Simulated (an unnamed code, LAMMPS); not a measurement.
# Charge trapping in glassy 62P2O5-33BaO-4SnO2 (mol %) (124 atoms)

Aim: add and remove one electron in glassy 62P2O5-33BaO-4SnO2 (mol %) (124 atoms), with atoms held and relaxed, and read trapping energy and localisation.

Program: the unnamed code. Level of theory: Kohn-Sham DFT, r2SCAN, PAW (set soft_1), plane waves. Results are calculated unless marked as measured.

## (1) Starting point

The cell holds 124 atoms: 30 P, 8 Ba, 1 Sn and 85 O. Cell: a = 12.315 Å, b = 12.315 Å, c = 12.315 Å, α = 90.0°, β = 90.0°, γ = 90.0°. 124 atoms (30 P, 8 Ba, 1 Sn, 85 O) placed at random at 3.14 g/cm³, melted at 4000 K for 10 ps at fixed volume with the Morse and Coulomb pair potential with partial charges (Pedone, Malavasi, Menziani, Cormack and Segre, J. Phys. Chem. B 110, 11780 (2006)). Quenched from 4000 K to 300 K at 50 K/ps and fixed volume, held 10 ps at zero pressure.

Limits known from the start: The quench rate of 50 K/ps is many orders above laboratory rates, so the cell is likely richer in defects and strain than a real sample. The network of bonds at the start is that of the classical potential that made the cell, and needn't be the one that DFT or experiment would give. The Brillouin zone is sampled at Γ only, in a cell whose shortest periodic width is 12 Å. Spin–orbit coupling is left out, which matters for the levels of the heavy elements.

## (2) Single point at the start

The forces at the start show how far the geometry lies from a minimum of this functional.

File input.yaml:

```yaml
crystal:
  lattice:
    - [12.31526, 0.0, 0.0]
    - [0.0, 12.31526, 0.0]
    - [0.0, 0.0, 12.31526]
  atoms:
    - { symbol: P, position: [0.14756, 0.04333, 0.61499] }
    - { symbol: P, position: [0.0819, 0.97631, 0.15378] }
    - { symbol: P, position: [0.88077, 0.12632, 0.11348] }
    - { symbol: P, position: [0.10062, 0.26085, 0.86321] }
    - { symbol: P, position: [0.4931, 0.60245, 0.63279] }
    - { symbol: P, position: [0.45938, 0.53281, 0.96857] }
    - { symbol: P, position: [0.91907, 0.37513, 0.58063] }
    - { symbol: P, position: [0.97561, 0.15668, 0.4606] }
    - { symbol: P, position: [0.13301, 0.26252, 0.2892] }
    - { symbol: P, position: [0.54396, 0.78474, 0.46425] }
    - { symbol: P, position: [0.42238, 0.19076, 0.0819] }
    - { symbol: P, position: [0.39965, 0.41152, 0.18178] }
    - { symbol: P, position: [0.93291, 0.78687, 0.0847] }
    - { symbol: P, position: [0.04722, 0.48446, 0.97254] }
    - { symbol: P, position: [0.73119, 0.61063, 0.71186] }
    - { symbol: P, position: [0.35808, 0.96733, 0.50608] }
    - { symbol: P, position: [0.81584, 0.56275, 0.47603] }
    - { symbol: P, position: [0.33485, 0.89008, 0.83429] }
    - { symbol: P, position: [0.22615, 0.07146, 0.97321] }
    - { symbol: P, position: [0.80261, 0.5382, 0.93241] }
    - { symbol: P, position: [0.47601, 0.30567, 0.84558] }
    - { symbol: P, position: [0.27856, 0.35337, 0.71106] }
    - { symbol: P, position: [0.51658, 0.10576, 0.65721] }
    - { symbol: P, position: [0.98693, 0.74763, 0.46928] }
    - { symbol: P, position: [0.02881, 0.48368, 0.22679] }
    - { symbol: P, position: [0.95806, 0.90566, 0.85939] }
    - { symbol: P, position: [0.32089, 0.7959, 0.18529] }
    - { symbol: P, position: [0.00631, 0.70854, 0.70938] }
    - { symbol: P, position: [0.43474, 0.01035, 0.26943] }
    - { symbol: P, position: [0.23336, 0.75879, 0.41854] }
    - { symbol: Ba, position: [0.24014, 0.46618, 0.44645] }
    - { symbol: Ba, position: [0.69508, 0.34674, 0.17963] }
    [... 86 atom lines left out ...]
    - { symbol: O, position: [0.14001, 0.21757, 0.17899] }
    - { symbol: O, position: [0.39873, 0.71357, 0.14942] }
    - { symbol: O, position: [0.23711, 0.26616, 0.3516] }
    - { symbol: O, position: [0.33275, 0.11647, 0.02647] }
    - { symbol: O, position: [0.52873, 0.69468, 0.55162] }
    - { symbol: O, position: [0.25131, 0.03003, 0.54702] }
kpoints:
  mp_grid: { grid: [1, 1, 1] }
hamiltonian:
  xc: r2scan
  pseudopotentials: { kind: paw, paw: { folder: soft_1 } }
scf:
  occupations: { method: fixed }
output:
  forces: true
```

Command:

```console
$ dft run input.yaml --threads 4 --pin off --max-ram 15872MiB --backend cpu --events-out ev --progress --plain --runs-dir out
```

The log of the run:

```text
[...]
Pseudopotentials: kind: paw
Pseudopotential: P, paw, valence charge 5, recommended cutoff 500 eV (meta_gga), soft_1/P.paw
Pseudopotential: Ba, paw, valence charge 10, recommended cutoff 500 eV (meta_gga), soft_1/Ba.paw
Pseudopotential: Sn, paw, valence charge 14, recommended cutoff 500 eV (meta_gga), soft_1/Sn.paw
Pseudopotential: O, paw, valence charge 6, recommended cutoff 500 eV (meta_gga), soft_1/O.paw
[... 6 lines on functional and potentials left out ...]
Crystal: 124 atoms, lattice volume = 1867.802 Å³
Basis set: ecut = 500 eV, 47401 PW (Γ), exchange–correlation on 360×360×360 points (64 copies of the dense FFT grid, shifted against one another)
Bands: 501, of which v1, the nominal top of the filled ones, is band 377 counted from 1 (376 counted from 0)
Symmetry: 1 space group operations
Space group: P1 (ITA 1), of the structure as read, at distance tolerance 1.2e-4 Å
k-points: 1
[... 13 lines on functional and potentials left out ...]
Initial density: superposition of atomic densities (chi_scale 0.1, normalization cell, long waves 82 % of neutral atoms (reshape's long-wave potential 1.82 eV rms, cloud 2.81 Å wide))
Initial wavefunctions: pseudopotential atomic-orbital guess
[...]
SCF iter   1: F=—  HF=-124972.119345 eV  |F-HF|=—  |Δ(HF+E_count)|=         —  Δρ=1.02e-1  dr2=2.30e2  dr2_τ=2.23e1  ethr=3.10e-3  ⟨swp⟩=8.0  Hψ=2567  notcnv=0  defer=122
preconditioner: auto → Resta (q_TF=auto, 2.345 Å⁻¹)  ε∞=2.9  [insulator: Δε(μ)=1.529 eV  Ē_g=17.101 eV  n_scr=436 (ndim 8)  ℏωp=23.3 eV  f_vac=0.075  ε∞_Penn≈2.9]
SCF iter   2: F=—  HF=-124918.456899 eV  |F-HF|=—  |Δ(HF+E_count)|=    5.37e1  Δρ=4.15e-2  dr2=3.18e1  dr2_τ=4.26e0  ethr=3.10e-3  ⟨swp⟩=6.0  Hψ=1062  notcnv=0  defer=121
SCF iter   3: F=—  HF=-124915.759618 eV  |F-HF|=—  |Δ(HF+E_count)|=    2.70e0  Δρ=1.72e-2  dr2=6.31e0  dr2_τ=3.68e-1  ethr=3.10e-3  ⟨swp⟩=4.0  Hψ=890  notcnv=0  defer=116
automatic band count: iteration 3 solves 495 bands in place of 501: the levels show a gap, and the empty bands left out lie too high to hold charge; the band table lists the bands solved (type scf.n_extra_bands for more)
SCF iter   4: F=—  HF=-124915.189088 eV  |F-HF|=—  |Δ(HF+E_count)|=   5.71e-1  Δρ=5.54e-3  dr2=5.20e-1  dr2_τ=5.86e-2  ethr=8.36e-4  ⟨swp⟩=8.0  Hψ=1235  notcnv=0  defer=115
SCF iter   5: F=—  HF=-124915.166793 eV  |F-HF|=—  |Δ(HF+E_count)|=   2.23e-2  Δρ=2.14e-3  dr2=8.08e-2  dr2_τ=8.89e-3  ethr=6.90e-5  ⟨swp⟩=5.0  Hψ=934  notcnv=0  defer=116
[...]
SCF iter  12: F=—  HF=-124915.194861 eV  |F-HF|=—  |Δ(HF+E_count)|=   2.18e-6  Δρ=5.21e-6  dr2=4.36e-7  dr2_τ=4.10e-8  ethr=1.60e-10  ⟨swp⟩=3.0  Hψ=905  notcnv=0  defer=116
SCF iter  13: F=-124915.194861 eV  HF=-124915.194861 eV  |F-HF|=4.19e-8  |Δ(HF+E_count)|=   1.39e-7  Δρ=9.50e-7  dr2=2.32e-8  dr2_τ=1.56e-9  ethr=1.33e-11  ⟨swp⟩=4.0  Hψ=1968  notcnv=0
SCF 1 converged in 13 iterations: F = -124915.194861 eV  dr2 = 2.32e-8
[...]
SCF converged after 13 iterations
Free energy (F): -124915.194861 eV
Harris-Foulkes:  -124915.194861 eV  (|F-HF|=4.19e-8)
Internal energy: -124915.194861 eV  (E = F + TS)
E sigma→0 (E₀):  -124915.194861 eV
Fermi energy:    4.762748 eV
--- Per-component energies (eV) ---
[...]
Σ components = -124915.194861   (vs F -124915.194861, Δ=0.00e0)
--- Forces (eV/Å), atoms counted from 1 ---
  atom   1  P     -1.99409475    -1.44394720     5.05246052
  atom   2  P     -1.26434346     0.34986706     5.08558334
  atom   3  P     -0.85626185    -0.06190579    -1.40300429
  atom   4  P     -1.77522925     0.25373742    -2.25801923
[...]
atom 124  O      3.07661208     0.39175653    -2.76876336
  max |Σ_I F_I| component: 1.40e-4 eV/Å
```

Elapsed: 1.7 min, on 4 threads of Arm Neoverse V1, shared host; peak memory 5 GiB.

The r.m.s. force at the start is 1.5 eV/Å.

## (3) Relaxation

With the cell held, the atoms are moved downhill towards a nearby minimum.

File input.yaml:

```yaml
crystal:
  lattice:
    - [12.31526, 0.0, 0.0]
    - [0.0, 12.31526, 0.0]
    - [0.0, 0.0, 12.31526]
  atoms:
    [... the 124 atom lines of step 2 ...]
kpoints:
  mp_grid: { grid: [1, 1, 1] }
hamiltonian:
  xc: r2scan
  pseudopotentials: { kind: paw, paw: { folder: soft_1 } }
scf:
  occupations: { method: fixed }
output:
  forces: true
relax:
  f_tol: 0.05
  max_steps: 120
```

The log of the run:

```text
Engine: dft, aarch64-unknown-linux-gnu
Pseudopotentials: kind: paw
Pseudopotential: P, paw, valence charge 5, recommended cutoff 500 eV (meta_gga), soft_1/P.paw
Pseudopotential: Ba, paw, valence charge 10, recommended cutoff 500 eV (meta_gga), soft_1/Ba.paw
Pseudopotential: Sn, paw, valence charge 14, recommended cutoff 500 eV (meta_gga), soft_1/Sn.paw
Pseudopotential: O, paw, valence charge 6, recommended cutoff 500 eV (meta_gga), soft_1/O.paw
[... 6 lines on functional and potentials left out ...]
Crystal: 124 atoms, lattice volume = 1867.802 Å³
Basis set: ecut = 500 eV, 47401 PW (Γ), exchange–correlation on 360×360×360 points (64 copies of the dense FFT grid, shifted against one another)
Bands: 501, of which v1, the nominal top of the filled ones, is band 377 counted from 1 (376 counted from 0)
Symmetry: 1 space group operations
Space group: P1 (ITA 1), of the structure as read, at distance tolerance 1.2e-4 Å
k-points: 1
[... 13 lines on functional and potentials left out ...]
Initial density: superposition of atomic densities (chi_scale 0.1, normalization cell, long waves 82 % of neutral atoms (reshape's long-wave potential 1.82 eV rms, cloud 2.81 Å wide))
Initial wavefunctions: pseudopotential atomic-orbital guess
Functional: x = r2scan, c = r2scan; τ floored in thin density (d = 2e-4 eV/Å³)
SCF iter   1: F=—  HF=-124972.119335 eV  |F-HF|=—  |Δ(HF+E_count)|=         —  Δρ=1.02e-1  dr2=2.30e2  dr2_τ=2.23e1  ethr=3.10e-3  ⟨swp⟩=8.0  Hψ=2567  notcnv=0  defer=122
preconditioner: auto → Resta (q_TF=auto, 2.345 Å⁻¹)  ε∞=2.9  [insulator: Δε(μ)=1.529 eV  Ē_g=17.101 eV  n_scr=436 (ndim 8)  ℏωp=23.3 eV  f_vac=0.075  ε∞_Penn≈2.9]
SCF iter   2: F=—  HF=-124918.456870 eV  |F-HF|=—  |Δ(HF+E_count)|=    5.37e1  Δρ=4.15e-2  dr2=3.18e1  dr2_τ=4.26e0  ethr=3.10e-3  ⟨swp⟩=6.0  Hψ=1062  notcnv=0  defer=121
SCF iter   3: F=—  HF=-124915.759627 eV  |F-HF|=—  |Δ(HF+E_count)|=    2.70e0  Δρ=1.72e-2  dr2=6.31e0  dr2_τ=3.68e-1  ethr=3.10e-3  ⟨swp⟩=4.0  Hψ=890  notcnv=0  defer=116
automatic band count: iteration 3 solves 495 bands in place of 501: the levels show a gap, and the empty bands left out lie too high to hold charge; the band table lists the bands solved (type scf.n_extra_bands for more)
SCF iter   4: F=—  HF=-124915.189067 eV  |F-HF|=—  |Δ(HF+E_count)|=   5.71e-1  Δρ=5.54e-3  dr2=5.20e-1  dr2_τ=5.86e-2  ethr=8.36e-4  ⟨swp⟩=8.0  Hψ=1235  notcnv=0  defer=115
SCF iter   5: F=—  HF=-124915.166810 eV  |F-HF|=—  |Δ(HF+E_count)|=   2.23e-2  Δρ=2.14e-3  dr2=8.08e-2  dr2_τ=8.89e-3  ethr=6.90e-5  ⟨swp⟩=5.0  Hψ=934  notcnv=0  defer=116
SCF iter   6: F=—  HF=-124915.187232 eV  |F-HF|=—  |Δ(HF+E_count)|=   2.04e-2  Δρ=6.99e-4  dr2=9.98e-3  dr2_τ=9.16e-4  ethr=1.07e-5  ⟨swp⟩=5.0  Hψ=730  notcnv=0  defer=116
[...]
relax step  10: F+E_penalty+E_count = -124929.93810495 eV  Δ(F+E_penalty+E_count) = -3.253e-1 eV  max|allowed force component| = 7.701e-1 eV/Å  Δτ_max = 0.1948 Å  (7 SCF iters, dr2 threshold 1.00e-4 eV, accepted)
relax step  15: F+E_penalty+E_count = -124931.13333854 eV  Δ(F+E_penalty+E_count) = -2.046e-1 eV  max|allowed force component| = 5.868e-1 eV/Å  Δτ_max = 0.1983 Å  (7 SCF iters, dr2 threshold 1.00e-4 eV, accepted)
relax step  20: F+E_penalty+E_count = -124931.78476454 eV  Δ(F+E_penalty+E_count) = -7.044e-2 eV  max|allowed force component| = 4.166e-1 eV/Å  Δτ_max = 0.2000 Å  (7 SCF iters, dr2 threshold 1.00e-4 eV, accepted)
relax step  25: F+E_penalty+E_count = -124931.97714642 eV  Δ(F+E_penalty+E_count) = -2.891e-2 eV  max|allowed force component| = 2.147e-1 eV/Å  Δτ_max = 0.1279 Å  (7 SCF iters, dr2 threshold 1.20e-5 eV, accepted)
relax step  30: F+E_penalty+E_count = -124932.06683883 eV  Δ(F+E_penalty+E_count) = +2.964e-2 eV  max|allowed force component| = 6.586e-1 eV/Å  Δτ_max = 0.1533 Å  (8 SCF iters, dr2 threshold 8.67e-6 eV, rejected (line search))
relax step  34: F+E_penalty+E_count = -124932.14886344 eV  Δ(F+E_penalty+E_count) = -5.580e-3 eV  max|allowed force component| = 7.201e-2 eV/Å  Δτ_max = 0.0345 Å  (7 SCF iters, dr2 threshold 6.65e-6 eV, accepted)
[...]
Step cancelled. What follows is not a result of the run: it is the report of the last solve that finished, which converged after 7 SCF iterations.
Free energy (F): -124932.148863 eV
Harris-Foulkes:  -124932.148863 eV  (|F-HF|=4.18e-7)
Internal energy: -124932.148863 eV  (E = F + TS)
E sigma→0 (E₀):  -124932.148863 eV
Fermi energy:    3.416435 eV
--- Per-component energies (eV) ---
  E_band       = -4510.271166
  E_kinetic    = 18378.471755
  E_local      = -57584.718154  (includes V_loc(G=0)·N_el)
  E_nonlocal   = 6128.136059
  E_hartree    = 22307.583270
  E_xc         = -9751.176447
  E_vxc        = -12032.594452  (∫ρ·V_xc dr)
  E_paw        = -77213.027666  (= ΣΔE_a)
  E_vpaw       = -4773.896976  (= ΣTr[D̂ρ^β])
  E_aug_tail   = 0.023951  (compensation charges beyond the density's cutoff)
  E_vtau       = 759.121907  (kinetic-family band-sum trace: ∫τ·v_τ [+ j·A + Jᵃ·Aᵃ] dr)
  E_ewald      = -27193.300039
  E_core_change = -4.141591  (= ΣΔE_core)
  E_smearing   = -0.000000  (= −TS)
  E_closure    = 0.000000  (closes the sum)
  Σ components = -124932.148863   (vs F -124932.148863, Δ=0.00e0)
--- Forces (eV/Å), atoms counted from 1 ---
  atom   1  P     -0.01449646    -0.01015467     0.00651721
  atom   2  P     -0.01003789    -0.04168468    -0.01934216
  atom   3  P      0.02678875     0.04788043    -0.01338734
  atom   4  P     -0.03611781    -0.00309325    -0.01294959
  atom   5  P     -0.01159040     0.00485100    -0.00705413
  atom   6  P     -0.04332595     0.02299785    -0.01146807
  atom   7  P      0.00324408    -0.01402830     0.02399244
  atom   8  P      0.00440958     0.03078755     0.05393991
[...]
atom  13  P     -0.01143620    -0.03153674     0.02246979
  atom  14  P     -0.01256390     0.01447627    -0.00836677
[...]
atom 123  O      0.02640560    -0.00609955    -0.00102192
  atom 124  O     -0.01029318     0.00541681    -0.00180837
  max |Σ_I F_I| component: 3.47e-4 eV/Å
End of that report.
Error: SIGTERM received: cancelled by the caller after 4 completed SCF iterations
```

The job ended after 33 min (4 threads; peak memory 5 GiB).

The relaxation was stopped at its limit after 34 steps, 17.0 eV below its start, with a largest force component of 0.072 eV/Å.

[end of part 1 of 3]

[Logs are printed without paths, hosts, clocks, repeated set-up lines and the standing remarks that a program may print on its own settings, such as how far it seeks lower states.]

[Hosts, paths, dates, database ids (printed as entryN), source tags and the programs' standing remarks are cut or masked in the printed files.]
